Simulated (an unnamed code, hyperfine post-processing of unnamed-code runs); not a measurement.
# From spin density to shift: 133Cs in CsNiCl3

A spin-polarised calculation (DFT, PBEsol+U, plane-wave PAW, default files (PAW set soft_2), collinear spin, scalar-relativistic; the unnamed code) with all Ni moments parallel (S = 1 each) puts a spin density ρ↑ − ρ↓ of 0.16 e/Å³, counted along the moments, at one Cs nucleus (12 Ni through links of 89 to 92° (18) and 165° (6)). Take g = 2, spin-only moments and Θ = 0 K (a pure Curie law); γ/2π of 133Cs is 5.6234 MHz/T.

**Task.** Find the contact field, the hyperfine constant and the contact shift at 320 K and 270 K, supposing that the crystal is a paramagnet with these local moments at both.

1. A spin density ρ_s carries a moment density μB ρ_s, and the contact field is B_c = (2μ₀/3) μB ρ_s. For 1 e/Å³ that is 7.769 T, so B_c = 1.243 T.

2. With H = A S·I summed over the ions, A = γB_c/(2πS) = 5.6234 × 1.243 / 1 = 6.99 MHz.

3. In a field B0 the paramagnet reaches only a fraction of saturation, M/M_sat = g μB (S + 1) B0 / [3 k_B (T − Θ)]. At 320 K this is 2.7988e-03 per tesla, or 0.658 % at 2.35 T.

4. The shift is that fraction of B_c over B0, so B0 drops out: δ = 1.243 × 2.7988e-03 × 10⁶ = 3480 ppm at 320 K.

5. At 270 K it scales by (320 − Θ)/(270 − Θ) = 1.185, to 4120 ppm.

6. The sign says that the spin at the nucleus is parallel to the Ni moments, as where half-filled orbitals delocalise onto the site. Over this level and the 2 others of the session's ladder with the same moment and an open gap (any hybrids aside), the field runs from 1.24 to 1.47 T. Spin flips in this cell gave a rough Θ of -31 K, not relied on, which would scale the first shift by 0.91. Orbital and pseudocontact parts are not included.

The run (unnamed code, SCF and fields at the nuclei, PBEsol+U, spin-polarised, CsNiCl3, 10 atoms, k-mesh 4×4×4, cutoff 420 eV) took 9.4 s on 4 threads of Arm Neoverse V2, shared host.

[Hosts, paths, dates, database ids (printed as entryN), source tags and the programs' standing remarks are cut or masked in the printed files.]
